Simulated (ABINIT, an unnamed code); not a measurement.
# Excitons of Diamond (Fd-3m, 2 atoms a cell) on ever denser meshes, part 3 of 3

Wanted: excitons and ε₂ of Diamond (Fd-3m, 2 atoms a cell), with cost.

ABINIT 10.8.3.22 (patched build) and the unnamed code; LDA and many-body steps on it, plane waves. Known limits of the many-body steps: not at the basis limit; coarse k mesh; bindings not settled in the k mesh.

So far. Step 13 (Empty states on the mesh, 12×12×12 mesh, 18 bands): On this mesh the gap is 4.170 eV.

### 14. Denser, shifted k mesh (12×12×12)

This step: Bethe-Salpeter equation on LDA with a scissors shift, plane waves, norm-conserving pseudopotentials.

run.abi

```
acell 3*1.0 Angstrom
rprim 
  -0.000000000000 1.783370000000 1.783370000000
  1.783370000000 -0.000000000000 1.783370000000
  1.783370000000 1.783370000000 0.000000000000
ntypat 1
znucl 6
natom 2
typat 1 1
xred 
  -0.000000000000 0.000000000000 0.000000000000
  0.250000000000 0.250000000000 0.250000000000
pp_dirpath "pseudos"
pseudos "C.upf"
ecut 37
ngkpt 12 12 12
nshiftk 1
shiftk 0.11 0.21 0.31
kptopt 3
chksymbreak 0
istwfk *1
occopt 1
irdwfk 1
optdriver 99
bs_calctype 1
mbpt_sciss 1.226 eV
bs_loband 3
nband 6
bs_exchange_term 1
bs_coulomb_term 21
bs_coupling 0
bs_algorithm 2
bs_freq_mesh 0 13 0.1 eV
zcut 0.15 eV
ecuteps 3
ecutwfn 18.5
inclvkb 2
mdf_epsinf 5.81
irdden 1
bs_haydock_niter 300
bs_haydock_tol -0.02 0
indata_prefix "in"
outdata_prefix "out"
tmpdata_prefix "tmp"
```

Started as:

```sh
$ abinit run.abi > log
```

Numbers of over 12 decimals in the logs are rounded to 6 here.

The program printed:

```text
.Version 10.8.3.22 of ABINIT. v10.8.2 released Aug 2026.

 Symmetries : space group Fd -3 m (#227); Bravais cF (face-center cubic)
[... echo of the input left out ...]
== DATASET  1 ==================================================================
-   mpi_nproc: 1, omp_nthreads: -1 (-1 if OMP is not activated)

--- !DatasetInfo
iteration_state: {dtset: 1, }
dimensions: {natom: 2, nkpt: 1728, mband: 6, nsppol: 1, nspinor: 1, nspden: 1, mpw: 303, }
cutoff_energies: {ecut:  18.5, pawecutdg:  -1.0, }
[...]
0.1000   4.6405   0.0011   4.2584   0.0007   4.7367   0.0011
   0.2000   4.6416   0.0021   4.2591   0.0015   4.7378   0.0022
[...]
0.8000   4.6632   0.0087   4.2740   0.0060   4.7601   0.0090
   0.9000   4.6694   0.0098   4.2782   0.0068   4.7664   0.0101

== END DATASET(S) ==============================================================
================================================================================

 -outvars: echo values of variables after computation  --------
           etotal      0.0000000000E+00
            nband           6
             nkpt        1728
          spgroup         227
 [... the other variables as echoed above ...]

 Calculation completed.
```

Numbers from this step:

- direct gap of the transition levels: 6.804 eV
- transitions in the window: 6912
- Coulomb term of one mesh cell: 0.2611 eV

### 15. Two recursion steps

Changes to run.abi since step 14:

```diff
@@ -15,6 +15,6 @@
 ecut 37
-ngkpt 12 12 12
+ngkpt 6 6 6
 nshiftk 1
-shiftk 0.11 0.21 0.31
-kptopt 3
+shiftk 0 0 0
+kptopt 1
 chksymbreak 0
@@ -29,14 +29,12 @@
 bs_exchange_term 1
-bs_coulomb_term 21
+bs_coulomb_term 11
 bs_coupling 0
 bs_algorithm 2
-bs_freq_mesh 0 13 0.1 eV
+bs_freq_mesh 0 10 0.1 eV
 zcut 0.15 eV
-ecuteps 3
+ecuteps 4
 ecutwfn 18.5
 inclvkb 2
-mdf_epsinf 5.81
-irdden 1
-bs_haydock_niter 300
-bs_haydock_tol -0.02 0
+irdscr 1
+bs_haydock_niter 2
 indata_prefix "in"
```

Started as:

```sh
$ abinit run.abi > log
```

The program printed:

```text
.Version 10.8.3.22 of ABINIT. v10.8.2 released Aug 2026.

 Symmetries : space group Fd -3 m (#227); Bravais cF (face-center cubic)
[... echo of the input left out ...]
== DATASET  1 ==================================================================
-   mpi_nproc: 1, omp_nthreads: -1 (-1 if OMP is not activated)

--- !DatasetInfo
iteration_state: {dtset: 1, }
dimensions: {natom: 2, nkpt: 16, mband: 6, nsppol: 1, nspinor: 1, nspden: 1, mpw: 302, }
cutoff_energies: {ecut:  18.5, pawecutdg:  -1.0, }
electrons: {nelect:   8.00000000E+00, charge:   0.00000000E+00, occopt:   1.00000000E+00, tsmear:   1.00000000E-02, }

 Exciton: Calculation of dielectric properties by solving the Bethe-Salpeter equation
 in frequency domain and reciprocal space on a transitions basis set.
 Based on a program developed by L. Reining, V. Olevano, F. Sottile,
 S. Albrecht, and G. Onida. Incorporated in ABINIT by M. Giantomassi.

.Using double precision arithmetic ; gwpc =  8

[... cell and pseudopotentials left out ...]
--------------------------------------------------------------------------------

 ==== K-mesh for the wavefunctions ====
 Number of points in the irreducible wedge :    16
[... list of points left out ...]
 Together with 48 symmetry operations and time-reversal symmetry
 yields   216 points in the full Brillouin Zone.

 ==== Q-mesh for the screening function ====
 Number of points in the irreducible wedge :    16
[... list of points left out ...]
 Together with 48 symmetry operations and time-reversal symmetry
 yields   216 points in the full Brillouin Zone.

 vcoul_init : cutoff-mode = AUXILIARY_FUNCTION
 q-points for optical limit:   1
     1)      0.000010    0.000020    0.000030
 setmesh: FFT mesh size selected  =    20x   20x   20
[...]
q = (  0.619341  0.000000  0.000000) [r.l.u.]
 q = (  0.000000  0.619341  0.000000) [r.l.u.]
 q = (  0.000000  0.000000  0.619341) [r.l.u.]
 q = ( -0.000000  0.536365  0.536365) [r.l.u.]
 q = (  0.536365  0.000000  0.536365) [r.l.u.]
 q = (  0.536365  0.536365  0.000000) [r.l.u.]
 Number of electrons calculated from density =    7.9965; Expected =    8.0000
 average of density, n =  0.104459
 r_s =    1.3172
 omega_plasma =   31.1766 [eV]

. Writing resonant excitonic Hamiltonian on file out_BSR; file size=   0.01 [Gb].
 Writing KS-RPA macroscopic dielectric function without local fields to file: out_RPA_NLF_MDF
 Writing GW-RPA macroscopic dielectric function without local fields to file: out_GW_NLF_MDF
 WARNING: Haydock algorithm did not converge within   2.00E-02 after 2 iterations.
 WARNING: Haydock algorithm did not converge within   2.00E-02 after 2 iterations.
 WARNING: Haydock algorithm did not converge within   2.00E-02 after 2 iterations.
 WARNING: Haydock algorithm did not converge within   2.00E-02 after 2 iterations.
 WARNING: Haydock algorithm did not converge within   2.00E-02 after 2 iterations.
 WARNING: Haydock algorithm did not converge within   2.00E-02 after 2 iterations.
 Writing EXC Macroscopic dielectric function to file: out_EXC_MDF

 Macroscopic dielectric function:
 omega [eV] <KS_RPA_nlf>  <GW_RPA_nlf>  <BSE>
   0.0000   4.7554   0.0000   4.3572   0.0000   4.0051   0.0000
   0.1000   4.7557   0.0011   4.3575   0.0008   4.0050  -0.0003
   0.2000   4.7569   0.0023   4.3583   0.0016   4.0047  -0.0007
[...]
0.8000   4.7796   0.0092   4.3739   0.0063   3.9978  -0.0029
   0.9000   4.7861   0.0104   4.3784   0.0071   3.9957  -0.0034

== END DATASET(S) ==============================================================
================================================================================

 -outvars: echo values of variables after computation  --------
           etotal      0.0000000000E+00
            nband           6
             nkpt          16
          spgroup         227
 [... the other variables as echoed above ...]

 Calculation completed.
```

The run ended normally, though the input holds a fault or crude settings.

The fault put into this input: two recursion steps.

### 16. The runs together

```csv
run,mesh,transitions,broadening (eV),direct gap (eV),lowest state (eV),binding (eV),mesh cell's term (eV),tallest peak (eV),height
excitons,6×6×6,1944,0.15,6.787,6.264,0.523,0.508,11.50,29.5
triplet (no exchange term),6×6×6,1944,0.15,6.787,6.249,0.537,0.508,-,-
beyond Tamm-Dancoff,6×6×6,864,0.15,6.787,6.270,0.517,0.508,10.50,19.6
RPA with local fields (no direct term),6×6×6,1944,0.15,6.787,-,-,-,12.30,50.2
model screening,6×6×6,1944,0.15,6.787,-,-,0.522,11.40,28.3
"denser, shifted k mesh (8×8×8)",8×8×8,4608,0.15,6.826,-,-,0.392,10.70,22.0
"denser, shifted k mesh (12×12×12)",12×12×12,6912,0.15,6.804,-,-,0.261,11.00,21.0
```

### 17. What came out

| Quantity | Value |
| --- | --- |
| excitons | lowest state 6.264 eV (not settled in the k mesh) |
| triplet (no exchange term) | lowest state 6.249 eV (not settled in the k mesh) |
| beyond Tamm-Dancoff | lowest state 6.270 eV (not settled in the k mesh) |
| RPA with local fields (no direct term) | tallest peak 12.3 eV |
| model screening | tallest peak 11.4 eV |
| denser, shifted k mesh (8×8×8) | tallest peak 10.7 eV |
| denser, shifted k mesh (12×12×12) | tallest peak 11.0 eV |

In words: On the 6×6×6 mesh the lowest exciton lies at 6.264 eV, 0.523 eV below the direct gap; one cell of the mesh carries a screened Coulomb term of 0.51 eV, so this binding is not shown settled. The rigid shift leaves the direct gap −0.41 eV from the G0W0 value, so all exciton energies with it are off by about as much; bindings are little touched. Triplet (no exchange term), against «excitons (6×6×6)»: the lowest state moves by −0.014 eV (keys changed: bs_exchange_term and bs_freq_mesh). Triplets are dark. Beyond Tamm-Dancoff, against «excitons (6×6×6)»: the lowest state moves by +0.006 eV (keys changed: bs_loband, nband, bs_coupling and bs_freq_mesh). RPA with local fields (no direct term), against «excitons (6×6×6)»: the tallest peak goes from 11.50 eV to 12.30 eV (keys changed: bs_coulomb_term, bs_algorithm, bs_haydock_niter and bs_haydock_tol). Model screening, against «excitons (6×6×6)»: the tallest peak goes from 11.50 eV to 11.40 eV (keys changed: bs_coulomb_term, bs_algorithm, irdscr, mdf_epsinf, irdden, bs_haydock_niter and bs_haydock_tol). Denser, shifted k mesh (8×8×8), against «model screening (6×6×6)»: the tallest peak goes from 11.40 eV to 10.70 eV (keys changed: ngkpt, shiftk, kptopt and ecuteps). Denser, shifted k mesh (12×12×12), against «denser, shifted k mesh (8×8×8)»: the tallest peak goes from 10.70 eV to 11.00 eV (keys changed: ngkpt, bs_loband, nband and the band window). For «beyond Tamm-Dancoff» the program prints the energy to 0.01 eV alone, so further digits and smaller shifts mean nothing. A rigid shift treats all transitions alike. In the G0W0 table the openings from the upper filled bands to the empty bands at the same k run from +1.63 to +1.70 eV (median +1.63), where the shift is +1.23 eV, so peaks stand off by such differences. Lines within a few meV of each other can be one level split by numerical noise, or distinct levels. Screening is static and electronic alone, and only transitions inside the band window count. The 6×6×6 mesh is coarse for this cell, which bears on the long-range parts of exchange and screening.

[Paths, hosts, dates, memory and timing lines, banners, echoed tables and standing remarks are left out of the program output.]

[Logs are printed without paths, hosts, clocks, repeated set-up lines and the standing remarks that a program may print on its own settings, such as how far it seeks lower states.]

[Runs of the session that timed out or met a known fault of the program may be left out.]

[Hosts, paths, dates, database ids (printed as entryN), source tags and the programs' standing remarks are cut or masked in the printed files.]

[G0W0 gaps are taken among the corrected bands and points alone; a level outside them can change the order at an edge.]

[Where the unnamed code stands beside ABINIT at settings called matched, ABINIT's density can come from a denser mesh and the files from another edition; pairs whose starting gaps differed by over 0.03 eV were left out, so agreement reads better than it is.]
